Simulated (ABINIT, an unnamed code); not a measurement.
# Quasiparticle gap of KMgH3 (Pm-3m) in ABINIT, part 3 of 3

How does a plane-wave GW calculation on KMgH3 (Pm-3m) run from the first input to the gap?

ABINIT 10.8.3.22 (patched build); LDA and many-body steps on it, plane waves. Known limits of the many-body steps: not at the basis limit; coarse k mesh.

So far. Step 3 (Bands along the symmetry lines): The gap is 2.048 eV, as in the run before at this level. Step 4 (Empty states on the mesh, 2×2×2 mesh, 126 bands): On this mesh the gap is 2.048 eV.

### Step 5. Screening, 2×2×2 mesh, 116 bands, screening to 176.9 eV

The RPA dielectric matrix is built and inverted for each q.

This step: RPA screening on LDA, plane waves, norm-conserving pseudopotentials.

run.abi

```
acell 3*1.0 Angstrom
rprim 
  4.025000000000 0.000000000000 0.000000000000
  0.000000000000 4.025000000000 0.000000000000
  0.000000000000 0.000000000000 4.025000000000
ntypat 3
znucl 19 12 1
natom 5
typat 1 2 3 3 3
xred 
  0.000000000000 0.000000000000 0.000000000000
  0.500000000000 0.500000000000 0.500000000000
  0.000000000000 0.500000000000 0.500000000000
  0.500000000000 0.000000000000 0.500000000000
  0.500000000000 0.500000000000 0.000000000000
pp_dirpath "pseudos"
pseudos "K.upf, Mg.upf, H.upf"
ecut 38
ngkpt 2 2 2
nshiftk 1
shiftk 0 0 0
kptopt 1
chksymbreak 0
istwfk *1
occopt 1
irdwfk 1
optdriver 3
nband 116
ecuteps 6.5
inclvkb 2
awtr 1
symchi 1
indata_prefix "in"
outdata_prefix "out"
tmpdata_prefix "tmp"
```

Started as:

```console
$ abinit run.abi > log
```

Numbers of over 12 decimals in the logs are rounded to 6 here.

The log of the run:

```text
.Version 10.8.3.22 of ABINIT. v10.8.2 released Aug 2026.

 Symmetries : space group Pm -3 m (#221); Bravais cP (primitive cubic)
[... echo of the input left out ...]
== DATASET  1 ==================================================================
-   mpi_nproc: 1, omp_nthreads: -1 (-1 if OMP is not activated)

--- !DatasetInfo
iteration_state: {dtset: 1, }
dimensions: {natom: 5, nkpt: 4, mband: 116, nsppol: 1, nspinor: 1, nspden: 1, mpw: 4950, }
cutoff_energies: {ecut:  38.0, pawecutdg:  -1.0, }
electrons: {nelect:   2.20000000E+01, charge:   0.00000000E+00, occopt:   1.00000000E+00, tsmear:   1.00000000E-02, }

 SCREENING: Calculation of the susceptibility and dielectric matrices

 Based on a program developped by R.W. Godby, V. Olevano, G. Onida, and L. Reining.
 Incorporated in ABINIT by V. Olevano, G.-M. Rignanese, and M. Torrent.
.Using double precision arithmetic ; gwpc =  8

[... cell and pseudopotentials left out ...]
--------------------------------------------------------------------------------

 ==== K-mesh for the wavefunctions ====
 Number of points in the irreducible wedge :     4
[... list of points left out ...]
 Together with 48 symmetry operations and time-reversal symmetry
 yields     8 points in the full Brillouin Zone.

 ==== Q-mesh for the screening function ====
 Number of points in the irreducible wedge :     4
[... list of points left out ...]
 Together with 48 symmetry operations and time-reversal symmetry
 yields     8 points in the full Brillouin Zone.

 setmesh: FFT mesh size selected  =    30x   30x   30
          total number of points  =        27000

 vcoul_init : cutoff-mode = AUXILIARY_FUNCTION
 q-points for optical limit:   1
     1)      0.000010    0.000020    0.000030

- screening: taking advantage of time-reversal symmetry
- Maximum band index for partially occupied states nbvw = 11
- Remaining bands to be divided among processors   nbcw = 105
- Number of bands treated by each node ~105

 Number of electrons calculated from density =   22.0000; Expected =   22.0000
 average of density, n =  0.049995
 r_s =    1.6839
 omega_plasma =   21.5685 [eV]

 calculating chi0 at frequencies [eV] :
  1    0.000000E+00    0.000000E+00
  2    0.000000E+00    2.156849E+01

--------------------------------------------------------------------------------
  q-point number  1        q = ( 0.000000, 0.000000, 0.000000) [r.l.u.]
--------------------------------------------------------------------------------
[... chi0 elements left out ...]
 For q-point:  0.000010 0.000020 0.000030
  dielectric constant =   4.4006
  dielectric constant without local fields =   4.9237

  Average fulfillment of the sum rule on Im[epsilon] for q-point    1 :     62.39  [%]
[... wings left out ...]
  q-point number  2        q = ( 0.500000, 0.000000, 0.000000) [r.l.u.]
--------------------------------------------------------------------------------
[... chi0 elements left out ...]
  Average fulfillment of the sum rule on Im[epsilon] for q-point    2 :     66.75  [%]

 [... 2 further q-points ...]
```

Hardware: 1 MPI rank of Arm Neoverse V1, shared host.

Numbers from this step:

```yaml
eps_infinity_with_local_fields_on_this_mesh_along_the_program_s_q_direction: 4.401
the_same_without_local_fields: 4.924
plasma_frequency: 21.57 eV
plane_waves_in_the_screening_matrix: 365
```

Local fields lower ε∞ by 11 %. On a Γ-centred mesh this coarse the value itself is usually too large, while a short band sum pulls it down.

### Step 6. Self-energy, 2×2×2 mesh, 116 bands, screening to 176.9 eV

The self-energy is evaluated for the states that the input lists, and the levels follow from it, in one-shot runs by the linearised quasiparticle equation.

This step: G0W0 on LDA, plane waves, norm-conserving pseudopotentials.

run.abi: that of step 5 with these lines changed.

```diff
@@ -26,8 +26,19 @@
 irdwfk 1
-optdriver 3
+optdriver 4
 nband 116
+gwcalctyp 0
+ecutsigx 38
+symsigma 1
+nkptgw 3
+kptgw 
+  0.5000000000 0.0000000000 0.0000000000
+  0.5000000000 0.5000000000 0.5000000000
+  0.0000000000 0.0000000000 0.0000000000
+bdgw 
+  10 13
+  9 15
+  10 14
 ecuteps 6.5
-inclvkb 2
-awtr 1
-symchi 1
+irdscr 1
+ppmodel 1
 indata_prefix "in"
```

Started as:

```console
$ abinit run.abi > log
```

The log of the run:

```text
.Version 10.8.3.22 of ABINIT. v10.8.2 released Aug 2026.

 Symmetries : space group Pm -3 m (#221); Bravais cP (primitive cubic)
[... echo of the input left out ...]
== DATASET  1 ==================================================================
-   mpi_nproc: 1, omp_nthreads: -1 (-1 if OMP is not activated)

--- !DatasetInfo
iteration_state: {dtset: 1, }
dimensions: {natom: 5, nkpt: 4, mband: 116, nsppol: 1, nspinor: 1, nspden: 1, mpw: 4950, }
cutoff_energies: {ecut:  38.0, pawecutdg:  -1.0, }
electrons: {nelect:   2.20000000E+01, charge:   0.00000000E+00, occopt:   1.00000000E+00, tsmear:   1.00000000E-02, }

 SIGMA: Calculation of the GW corrections

 Based on a program developped by R.W. Godby, V. Olevano, G. Onida, and L. Reining.
 Incorporated in ABINIT by V. Olevano, G.-M. Rignanese, and M. Torrent.
.Using double precision arithmetic ; gwpc =  8

[... cell and pseudopotentials left out ...]
--------------------------------------------------------------------------------

 ==== K-mesh for the wavefunctions ====
 Number of points in the irreducible wedge :     4
[... list of points left out ...]
 Together with 48 symmetry operations and time-reversal symmetry
 yields     8 points in the full Brillouin Zone.

 ==== Q-mesh for screening function ====
 Number of points in the irreducible wedge :     4
[... list of points left out ...]
 Together with 48 symmetry operations and time-reversal symmetry
 yields     8 points in the full Brillouin Zone.

 vcoul_init : cutoff-mode = AUXILIARY_FUNCTION
 q-points for optical limit:   1
     1)      0.000010    0.000020    0.000030
 setmesh: FFT mesh size selected  =    45x   45x   45
          total number of points  =        91125

 Number of electrons calculated from density =   22.0000; Expected =   22.0000
 average of density, n =  0.049995
 r_s =    1.6839
 omega_plasma =   21.5685 [eV]

 === KS Band Gaps ===
  >>>> For spin  1
   Minimum direct gap =   4.2158 [eV], located at k-point      :   0.5000  0.5000  0.5000
   Fundamental gap    =   2.0485 [eV], Top of valence bands at :   0.5000  0.0000  0.0000
                                       Bottom of conduction at :   0.5000  0.5000  0.5000
 SIGMA fundamental parameters:
 PLASMON POLE MODEL  1
 number of plane-waves for SigmaX                 4945
 number of plane-waves for SigmaC and W            365
 number of plane-waves for wavefunctions          4945
 number of bands                                   116
 number of independent spin polarizations            1
 number of spinorial components                      1
 number of k-points in IBZ                           4
 number of q-points in IBZ                           4
 number of symmetry operations                      48
 number of k-points in BZ                            8
 number of q-points in BZ                            8
 number of frequencies for dSigma/dE                 9
 frequency step for dSigma/dE [eV]                0.25
 number of omega for Sigma on real axis              0
 max omega for Sigma on real axis  [eV]           0.00
 zcut for avoiding poles [eV]                     0.10

 EPSILON^-1 parameters (SCR file):
 dimension of the eps^-1 matrix on file            365
 dimension of the eps^-1 matrix used               365
 number of plane-waves for wavefunctions          4945
 number of bands                                   116
 number of q-points in IBZ                           4
 number of frequencies                               2
 number of real frequencies                          1
 number of imag frequencies                          1

 matrix elements of self-energy operator (all in [eV])

 Perturbative Calculation

--- !SelfEnergy_ee
iteration_state: {dtset: 1, }
kpoint     : [   0.500,    0.000,    0.000, ]
spin       : 1
KS_gap     :    5.054
QP_gap     :    7.549
Delta_QP_KS:    2.495
data: !SigmaeeData |
     Band     E0 <VxcDFT>   SigX SigC(E0)      Z dSigC/dE  Sig(E)    E-E0       E
       10  -1.018 -10.065 -13.670   2.161   0.775  -0.290 -11.185  -1.119  -2.138
       11   1.864 -11.059 -14.320   1.755   0.784  -0.275 -12.240  -1.181   0.683
       12   6.918  -9.618  -4.223  -3.782   0.815  -0.228  -8.305   1.313   8.232
       13   6.918  -9.618  -4.223  -3.782   0.815  -0.228  -8.305   1.313   8.232

--- !SelfEnergy_ee
iteration_state: {dtset: 1, }
kpoint     : [   0.500,    0.500,    0.500, ]
spin       : 1
KS_gap     :    4.216
QP_gap     :    6.406
Delta_QP_KS:    2.190
data: !SigmaeeData |
     Band     E0 <VxcDFT>   SigX SigC(E0)      Z dSigC/dE  Sig(E)    E-E0       E
        9  -0.303 -10.514 -14.164   2.131   0.777  -0.287 -11.694  -1.181  -1.484
       10  -0.303 -10.514 -14.164   2.131   0.777  -0.287 -11.694  -1.181  -1.484
       11  -0.303 -10.514 -14.164   2.131   0.777  -0.287 -11.694  -1.181  -1.484
       12   3.912  -9.795  -5.160  -3.399   0.816  -0.225  -8.786   1.009   4.921
       13   7.225  -8.631  -3.797  -3.782   0.815  -0.228  -7.774   0.856   8.082
       14   7.225  -8.631  -3.797  -3.782   0.815  -0.228  -7.774   0.856   8.082
       15   7.225  -8.631  -3.797  -3.782   0.815  -0.228  -7.774   0.856   8.082

--- !SelfEnergy_ee
iteration_state: {dtset: 1, }
kpoint     : [   0.000,    0.000,    0.000, ]
spin       : 1
KS_gap     :    5.981
QP_gap     :    8.156
Delta_QP_KS:    2.175
data: !SigmaeeData |
     Band     E0 <VxcDFT>   SigX SigC(E0)      Z dSigC/dE  Sig(E)    E-E0       E
       10   1.369 -10.687 -13.888   1.775   0.785  -0.274 -11.806  -1.119   0.251
       11   1.369 -10.687 -13.888   1.775   0.785  -0.274 -11.806  -1.119   0.251
       12   7.350  -9.313  -4.160  -3.851   0.811  -0.233  -8.256   1.056   8.407
       13   7.350  -9.313  -4.160  -3.851   0.811  -0.233  -8.256   1.056   8.407
       14   7.350  -9.313  -4.160  -3.851   0.811  -0.233  -8.256   1.056   8.407

== END DATASET(S) ==============================================================
================================================================================

 -outvars: echo values of variables after computation  --------
           etotal      0.0000000000E+00
            nband         116
             nkpt           4
          spgroup         221
 [... the other variables as echoed above ...]

 Calculation completed.
```

Numbers from this step:

```
G0W0 gap on the points computed              : 4.238 eV
starting gap on the mesh                     : 2.048 eV
k of the valence top                         : 0.5, 0, 0
k of the conduction bottom                   : 0.5, 0.5, 0.5
Z at the valence top                         : 0.784
Z at the conduction bottom                   : 0.816
least direct G0W0 gap on the computed points : 6.405 eV
```

The gap on the mesh goes from 2.05 eV to 4.24 eV, a correction of +2.19 eV.

Limits: finite bands, cutoff and mesh; coarse k mesh. v1 is the top filled band, c1 the lowest empty one. The levels before and after the correction (eV, zero at the valence-band top of each column):

```
           conduction bottom  valence top
Kohn-Sham               2.05         0.00
     G0W0               4.24         0.00
```

```
                         level  energy (eV)
Kohn-Sham         (0.5 0 0) v2       -2.882
Kohn-Sham         (0.5 0 0) v1        0.000
Kohn-Sham      (0.5 0 0) c1-c2        5.055
Kohn-Sham  (0.5 0.5 0.5) v3-v1       -2.167
Kohn-Sham     (0.5 0.5 0.5) c1        2.048
Kohn-Sham  (0.5 0.5 0.5) c2-c4        5.362
     G0W0         (0.5 0 0) v2       -2.821
     G0W0         (0.5 0 0) v1        0.000
     G0W0      (0.5 0 0) c1-c2        7.549
     G0W0  (0.5 0.5 0.5) v3-v1       -2.167
     G0W0     (0.5 0.5 0.5) c1        4.238
     G0W0  (0.5 0.5 0.5) c2-c4        7.399
```

### Step 8. Summary of results

- LDA gap: 2.05 eV, indirect
- G0W0 gap on the mesh: 4.24 eV
- GW settings: 2×2×2 mesh, 116 bands, screening to 176.9 eV, Godby-Needs plasmon pole
- known limits: not at the basis limit; coarse k mesh

What this shows: G0W0 moves the gap on the mesh from 2.05 eV to 4.24 eV (+2.19 eV), with Z of 0.78 and 0.82 at the edges. Local fields lower the RPA ε∞ on this mesh from 4.92 to 4.40; a Γ-centred mesh this coarse tends to raise both, most where the direct gap is narrow, while a short band sum lowers them. Only 3 of the mesh's irreducible points were corrected, so a valley elsewhere could overtake. Bands and cutoff are finite, so the gap is not at the basis limit. The miss can reach some tenths of an eV and take either sign; the mesh is an error of its own. In the G0W0 run levels were corrected at 3 k points alone, so a gap called «on the mesh» is the least over those, and an edge elsewhere would be missed. The 2×2×2 mesh is coarse for this cell, which bears on the long-range parts of exchange and screening. This is the ideal cubic cell; many perovskites, halides above all, are cubic only on average, and local tilts or off-centring can widen the gap.

[Paths, hosts, dates, memory and timing lines, banners, echoed tables and standing remarks are left out of the program output.]

[Logs are printed without paths, hosts, clocks, repeated set-up lines and the standing remarks that a program may print on its own settings, such as how far it seeks lower states.]

[Runs of the session that timed out or met a known fault of the program may be left out.]

[Hosts, paths, dates, database ids (printed as entryN), source tags and the programs' standing remarks are cut or masked in the printed files.]

[G0W0 gaps are taken among the corrected bands and points alone; a level outside them can change the order at an edge.]

[Where the unnamed code stands beside ABINIT at settings called matched, ABINIT's density can come from a denser mesh and the files from another edition; pairs whose starting gaps differed by over 0.03 eV were left out, so agreement reads better than it is.]
